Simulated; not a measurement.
# V_S (−1) in a 128-atom cell of GaS (P6_3/mmc)

One charge state (−1) of a vacancy in GaS (P6_3/mmc), run in a cell of 128 host atoms with 1 S taken out.

Method: plane-wave PAW DFT, PBEsol and PBE0 form with 0.163 exact exchange; relaxation and single points of a defect supercell at fixed charge in a uniform background.

Report form: the programs' logs are mostly left out.

In doubt: a hybrid run on one k-point (steps 4, 5), which bears on gaps, levels and energies.

### Step 1. The structure

The cell holds 127 atoms: 64 Ga and 63 S. Its edges and angles: a = 14.274 Å, b = 14.274 Å, c = 16.023 Å, α = 90.0°, β = 90.0°, γ = 120.0°. It derives from GaS (space group P6_3/mmc). Nearest the centre at fractional (0.417, 0.583, 0.394): Ga80 at 2.33 Å, Ga41 at 2.33 Å, Ga49 at 2.33 Å, S61 at 3.57 Å, S22 at 3.57 Å, S93 at 3.57 Å, S14 at 3.57 Å, S46 at 3.57 Å. The cell carries charge −1.

Screening for the image-charge correction: ε∞ = (6.90, 6.90, 4.82), ε0 = (9.89, 9.89, 5.18), computed on the host (DFPT, PBEsol).

The cell's shortest repeat is 14.3 Å.

Spin is on, and the cell's moment is fixed at 1 μB.

### Step 2. Relaxation, PBEsol

Random displacements of about 0.08 Å break the site symmetry at the start, so that the relaxation can reach a distorted minimum if there is one. Forces are taken at one point at (¼, ¼, ¼). The cell holds 1 electron more than the neutral one, with a uniform background that keeps it neutral on the whole. The electron count is odd, so at least one spin is unpaired; this run locks the moment at 1 μB.

File qm1_M1.relax/input.yaml:

```yaml
crystal:
  lattice:
    - [3.56862319, 0.0, 0.0]
    - [-1.78431159, 3.09051834, 0.0]
    - [0.0, 0.0, 16.02250761]
  atoms:
    - { symbol: Ga, position: [0.333333, 0.666667, 0.32604] }
    - { symbol: Ga, position: [0.666667, 0.333333, 0.82604] }
    - { symbol: Ga, position: [0.666667, 0.333333, 0.67396] }
    - { symbol: Ga, position: [0.333333, 0.666667, 0.17396] }
    - { symbol: S, position: [0.333333, 0.666667, 0.89385] }
    - { symbol: S, position: [0.666667, 0.333333, 0.39385] }
    - { symbol: S, position: [0.666667, 0.333333, 0.10615] }
    - { symbol: S, position: [0.333333, 0.666667, 0.60615] }
  supercell: [4, 4, 1]
  defects: [{ vacancy: 53 }]
total_charge: -1
basis:
  ecutwfc: 420
  xc_grid: 2
hamiltonian:
  xc: pbesol
kpoints:
  mp_grid: { grid: [1, 1, 1], shift: [0.25, 0.25, 0.25] }
magnetization:
  spin_polarized: true
  initial_magnetization: 1
  spin_locking: { lock_magnetization: hard }
scf:
  occupations: { method: fixed }
  max_iter: 100
output:
  forces: true
  charged_corrections:
    epsilon: [6.9, 6.9, 4.82]
    static_epsilon: [9.89, 9.89, 5.18]
    defect_position: [0.416667, 0.583333, 0.393149]
relax:
  f_tol: 0.02
  max_steps: 60
  random_displacement: { amplitude: 0.08, seed: 7209 }
checkpoint:
  write: "../qm1_M1.relax.run"
  compress: false
  write_wavefunctions: true
  write_every: 100000
```

On the command line:

```
> dft run input.yaml --threads 32 --pin off --max-ram 131891MiB --backend cuda --events-out ev --progress --plain --runs-dir out
```

Wall time 19 s (1 × NVIDIA GB200 with 32 threads of Arm Neoverse V2, shared host); peak memory 5.1 GiB; 64 s of CPU time.

Step by step:

```csv
step,energy less that of the first step (eV),largest force component (eV/Å)
1,0.0000,1.7832
2,-3.3324,0.7952
3,-4.2951,0.4107
4,-4.4626,0.2688
5,-4.4939,0.1131
6,-4.5069,0.0598
7,-4.5102,0.0509
8,-4.5112,0.0373
9,-4.5126,0.0081
10,-4.5126,0.0081
```

The atoms that moved most (Å, from the sites as typed, ahead of the random displacement):

```csv
atom,dx,dy,dz,length
Ga49,0.541,-0.311,0.030,0.625
Ga80,-0.325,0.023,-0.007,0.326
Ga41,-0.180,0.267,-0.009,0.323
S85,-0.173,0.053,-0.053,0.189
S46,-0.132,0.123,-0.053,0.188
S22,0.156,0.006,-0.025,0.158
S61,0.071,-0.136,-0.026,0.156
S54,0.033,-0.019,-0.135,0.141
```

The largest force component ends at 0.0081 eV/Å, within the tolerance of 0.02 eV/Å. The energy fell by 4.51 eV, counted from the randomly displaced start.

The atoms nearest to the centre after the run:

```csv
atom,distance (Å)
Ga49,1.784
Ga80,2.105
Ga41,2.109
S85,3.396
S46,3.397
S22,3.413
S61,3.415
S14,3.592
S93,3.592
```

### Step 3. Levels and charges at this geometry

The relaxed structure is kept and the sampling changed to a 2×2×2 shifted mesh. This run also reports how far each state near the gap is spread, and the spin density at the nuclei.

The sampling is now a 2×2×2 shifted mesh.

File qm1_M1.semi/input.yaml:

```yaml
crystal:
  checkpoint: "../qm1_M1.relax.run"
  host: checkpoint
total_charge: -1
basis:
  ecutwfc: 420
  xc_grid: 2
hamiltonian:
  xc: pbesol
kpoints:
  mp_grid: { grid: [2, 2, 2], shift: [0.5, 0.5, 0.5] }
magnetization:
  spin_polarized: true
  initial_magnetization: 1
  spin_locking: { lock_magnetization: hard }
scf:
  occupations: { method: fixed }
  max_iter: 100
output:
  forces: true
  charged_corrections:
    epsilon: [6.9, 6.9, 4.82]
    static_epsilon: [9.89, 9.89, 5.18]
    defect_position: [0.416667, 0.583333, 0.393149]
  eigenvalues: true
  eigenstates: { localisation: true }
  efg: {}
checkpoint:
  read: "../qm1_M1.relax.run"
  write: "../qm1_M1.semi.run"
  compress: false
  write_wavefunctions: false
  write_every: 100000
```

It took 21 s on 1 × NVIDIA GB200 with 32 threads; peak memory 6.8 GiB; 6.5 min of CPU time.

Under PBEsol at a 2×2×2 shifted mesh the largest force component on this structure is 0.05 eV/Å.

From eigenstates.tsv, first k-point; energies on the run's zero. The participation number counts the atoms that a state is spread over, of 127; bands count from 0.

```csv
spin,band,energy (eV),occupation,participation,largest share on,share
down,599,5.102,1.00,63.4,S93,0.04
down,600,5.294,1.00,60.3,S46,0.03
down,601,5.302,1.00,64.9,S117,0.04
down,602,5.513,1.00,75.0,S101,0.03
down,603,5.535,1.00,64.6,S77,0.04
down,604,5.758,1.00,24.2,Ga49,0.10
down,605,6.962,0.00,13.7,Ga41,0.15
down,606,7.552,0.00,63.0,Ga49,0.06
down,607,7.593,0.00,62.4,Ga51,0.03
down,608,7.603,0.00,59.3,Ga57,0.03
down,609,7.646,0.00,62.9,Ga49,0.06
up,600,5.273,1.00,58.3,S38,0.04
up,601,5.287,1.00,55.0,S85,0.03
up,602,5.500,1.00,74.0,S101,0.03
up,603,5.529,1.00,64.2,S77,0.04
up,604,5.698,1.00,29.4,Ga49,0.09
up,605,6.702,1.00,13.1,Ga41,0.16
up,606,7.511,0.00,34.3,Ga49,0.10
up,607,7.592,0.00,66.1,Ga10,0.03
up,608,7.600,0.00,62.3,Ga57,0.03
up,609,7.627,0.00,67.3,Ga49,0.03
up,610,7.742,0.00,76.3,Ga98,0.02
```

Under PBEsol at the first k-point of a 2×2×2 shifted mesh, the highest filled state is spin up, spread over 13 of 127 atoms, and the lowest empty one, 0.26 eV above it, is spin down, spread over 14 of 127 atoms.

The largest moments in the atoms' spheres: Ga41 0.07, Ga80 0.07, Ga44 0.03, Ga83 0.03, Ga49 0.03, S93 0.03 μB.

Isotropic hyperfine couplings from the contact spin densities (Fermi contact term with core polarisation, no dipolar part), the largest:

```csv
atom,isotope,distance from the centre (Å),contact spin density (e/Å³),A (MHz)
Ga41,69Ga,2.11,5.55,885.6
Ga80,69Ga,2.11,5.51,878.8
Ga44,69Ga,4.10,3.94,628.5
Ga83,69Ga,4.09,3.89,619.5
Ga49,69Ga,1.78,-0.641,-102.1
Ga1,69Ga,5.55,0.429,68.3
Ga120,69Ga,5.55,0.427,68.0
Ga52,69Ga,3.98,-0.396,-63.1
Ga56,69Ga,5.46,0.220,35.1
Ga17,69Ga,5.46,0.215,34.2
```

### Step 4. Geometry, PBE0 form with 0.163 exact exchange

A change of functional changes the forces, most of all where a carrier localises, so the structure is relaxed again under PBE0 form with 0.163 exact exchange.

The sampling is now one point at (¼, ¼, ¼).

File qm1_M1.hrelax/input.yaml:

```yaml
crystal:
  checkpoint: "../qm1_M1.relax.run"
  host: checkpoint
total_charge: -1
basis:
  ecutwfc: 420
  xc_grid: 2
hamiltonian:
  xc: { preset: pbe0, exx: 0.163 }
kpoints:
  mp_grid: { grid: [1, 1, 1], shift: [0.25, 0.25, 0.25] }
magnetization:
  spin_polarized: true
  initial_magnetization: 1
  spin_locking: { lock_magnetization: hard }
scf:
  occupations: { method: fixed }
  max_iter: 100
output:
  forces: true
  charged_corrections:
    epsilon: [6.9, 6.9, 4.82]
    static_epsilon: [9.89, 9.89, 5.18]
    defect_position: [0.416667, 0.583333, 0.393149]
relax:
  f_tol: 0.03
  max_steps: 40
  escape_saddle: false
checkpoint:
  read: "../qm1_M1.relax.run"
  write: "../qm1_M1.hrelax.run"
  compress: false
  write_wavefunctions: true
  write_every: 100000
```

The job ended after 1.8 min (1 × NVIDIA GB200 with 32 threads; peak memory 13 GiB).

Relaxation path:

```csv
step,energy less that of the first step (eV),largest force component (eV/Å)
1,0.0000,0.1490
2,-0.0339,0.0229
3,-0.0339,0.0224
```

The atoms that moved most (Å):

```csv
atom,dx,dy,dz,length
Ga83,0.005,0.003,-0.011,0.012
Ga26,0.000,0.000,0.012,0.012
Ga99,0.000,0.000,-0.012,0.012
Ga44,0.001,-0.005,-0.011,0.012
Ga91,0.002,-0.001,-0.012,0.012
S94,0.003,0.002,-0.011,0.012
Ga123,0.002,0.000,-0.011,0.011
Ga4,0.001,-0.002,-0.011,0.011
```

The largest force component ends at 0.0224 eV/Å, within the tolerance of 0.03 eV/Å. The energy fell by 0.03 eV.

Neighbours of the ideal centre at the end:

```csv
atom,distance (Å)
Ga49,1.781
Ga80,2.114
Ga41,2.117
S85,3.398
S46,3.399
S22,3.418
S61,3.420
S14,3.596
S93,3.597
```

### Step 5. Levels and charges at this geometry

The energy is taken again at the zone centre alone, on the same structure. This run also reports how far each state near the gap is spread, and the spin density at the nuclei.

The sampling is now the zone centre alone.

File qm1_M1.hyb/input.yaml:

```yaml
crystal:
  checkpoint: "../qm1_M1.hrelax.run"
  host: checkpoint
total_charge: -1
basis:
  ecutwfc: 420
  xc_grid: 2
hamiltonian:
  xc: { preset: pbe0, exx: 0.163 }
kpoints:
  mp_grid: { grid: [1, 1, 1] }
magnetization:
  spin_polarized: true
  initial_magnetization: 1
  spin_locking: { lock_magnetization: hard }
scf:
  occupations: { method: fixed }
  max_iter: 100
output:
  forces: true
  charged_corrections:
    epsilon: [6.9, 6.9, 4.82]
    static_epsilon: [9.89, 9.89, 5.18]
    defect_position: [0.416667, 0.583333, 0.393149]
  eigenvalues: true
  eigenstates: { localisation: true }
  efg: {}
checkpoint:
  read: "../qm1_M1.hrelax.run"
  write: "../qm1_M1.hyb.run"
  compress: false
  write_wavefunctions: false
  write_every: 100000
```

Wall time 39 s (1 × NVIDIA GB200 with 32 threads); peak memory 5.8 GiB; 4.8 min of CPU time.

Under PBE0 form with 0.163 exact exchange at the zone centre alone the largest force component on this structure is 0.08 eV/Å.

Under PBE0 form with 0.163 exact exchange at the zone centre alone, the highest filled state is spin up, spread over 11 of 127 atoms, and the lowest empty one, 1.10 eV above it, is spin down, spread over 14 of 127 atoms.

The largest moments in the atoms' spheres: Ga41 0.07, Ga80 0.07, Ga44 0.03, Ga83 0.03, S93 0.03, S14 0.03 μB.

Contact couplings A = (2/3) μ0 ge μB gN μN ρs / (2S h), for each element's most abundant magnetic isotope:

```csv
atom,isotope,distance from the centre (Å),contact spin density (e/Å³),A (MHz)
Ga41,69Ga,2.12,5.64,899.8
Ga80,69Ga,2.11,5.60,893.1
Ga44,69Ga,4.11,4.29,684.0
Ga83,69Ga,4.11,4.24,675.7
Ga49,69Ga,1.78,-1.31,-208.3
```

From the caveats of place-levels on the PBE0 form with 0.163 exact exchange run of this state at the zone centre alone, each cut to its opening words:

- charge −1 (1 μB): its energy less the host's errs by more the larger the cell: their exchange is not summed between the same points
- charge −1 (1 μB): how wide its charge is, is not read beside other atoms or cores, and a band state would take no correction
- charge −1 (1 μB): its only k-point is the zone centre, where a defect's energies can be off by tenths of an eV or more
- charge −1 (1 μB): the runs asked with it sum their exact exchange in different ways (point_sum, exchange_by_convolution), which can shift its energy, forces and levels: set [...]
- charge −1 (1 μB): its displacements don't fall off away from the defect: farther atoms stand 0.015 Å off the host's places
- charge −1 (1 μB): flagged: stability check not made

### Step 6. Outcome

| Item | Value |
| --- | --- |
| charge | −1 |
| total moment | 1.00 μB, locked in the input |
| energy gained in the first finished relaxation of this state as set up | 4.51 eV, from the randomly displaced start |
| largest displacement from the ideal sites (PBE0 form with 0.163 exact exchange) | 0.62 Å, counted against the far atoms |
| atoms nearest to the centre (PBE0 form with 0.163 exact exchange) | Ga 1.78, Ga 2.11, Ga 2.12, S 3.40, S 3.40, S 3.42, S 3.42 Å |
| correction by place-levels, image charge and alignment (PBE0 form with 0.163 exact exchange) | 0.29 eV |
| highest filled state at the first k-point (PBEsol, 2×2×2 shifted mesh) | spin up, spread over 13 of 127 atoms |
| lowest empty state at the first k-point (PBEsol, 2×2×2 shifted mesh) | 0.26 eV above it, spin down, spread over 14 of 127 atoms |
| largest moment in an atom's sphere (PBEsol, 2×2×2 shifted mesh) | 0.07 μB on Ga41, 2.1 Å from the centre; 1 other comes within a tenth of that |
| largest contact hyperfine coupling (PBEsol, 2×2×2 shifted mesh) | 886 MHz (69Ga, Ga41) |
| highest filled state at the first k-point (PBE0 form with 0.163 exact exchange, zone centre alone) | spin up, spread over 11 of 127 atoms |
| lowest empty state at the first k-point (PBE0 form with 0.163 exact exchange, zone centre alone) | 1.10 eV above it, spin down, spread over 14 of 127 atoms |
| largest moment in an atom's sphere (PBE0 form with 0.163 exact exchange, zone centre alone) | 0.07 μB on Ga41, 2.1 Å from the centre; 1 other comes within a tenth of that |
| largest contact hyperfine coupling (PBE0 form with 0.163 exact exchange, zone centre alone) | 900 MHz (69Ga, Ga41) |

**Reading.** At charge −1 the cell relaxes by 4.51 eV from its start (a figure that depends in part on that start) in its first finished relaxation; after the last one (PBE0 form with 0.163 exact exchange) atoms stand up to 0.62 Å from the ideal sites; at the first k-point (PBEsol, 2×2×2 shifted mesh) the highest filled state is spread over 13 of 127 atoms and the lowest empty one lies 0.26 eV above it. place-levels (PBE0 form with 0.163 exact exchange) holds charge −1 at 1 μB, and puts (0/−1) at 2.17 eV above the valence top, with a gap of 2.74 eV. The energy fell by 4.513 eV from the randomly displaced start; against the sites as typed, Ga49 ends farthest off, by 0.62 Å. Under PBE0 form with 0.163 exact exchange, first to last step the energy falls by 0.034 eV; the largest move, 0.012 Å, is that of Ga83. What this leaves open (PBE0 form with 0.163 exact exchange results): no wide search over starts, one cell size, no temperature.

[Logs are printed without paths, hosts, clocks, repeated set-up lines and the standing remarks that a program may print on its own settings, such as how far it seeks lower states.]

[Hosts, paths, dates, database ids (printed as entryN), source tags and the programs' standing remarks are cut or masked in the printed files.]

[A defect's name tells the site on which it was built; relaxed atoms can leave that site.]

[For some hosts the program warned that the k-mesh of the response run may be too coarse for force constants and the static dielectric constant; such warnings are not shown here.]
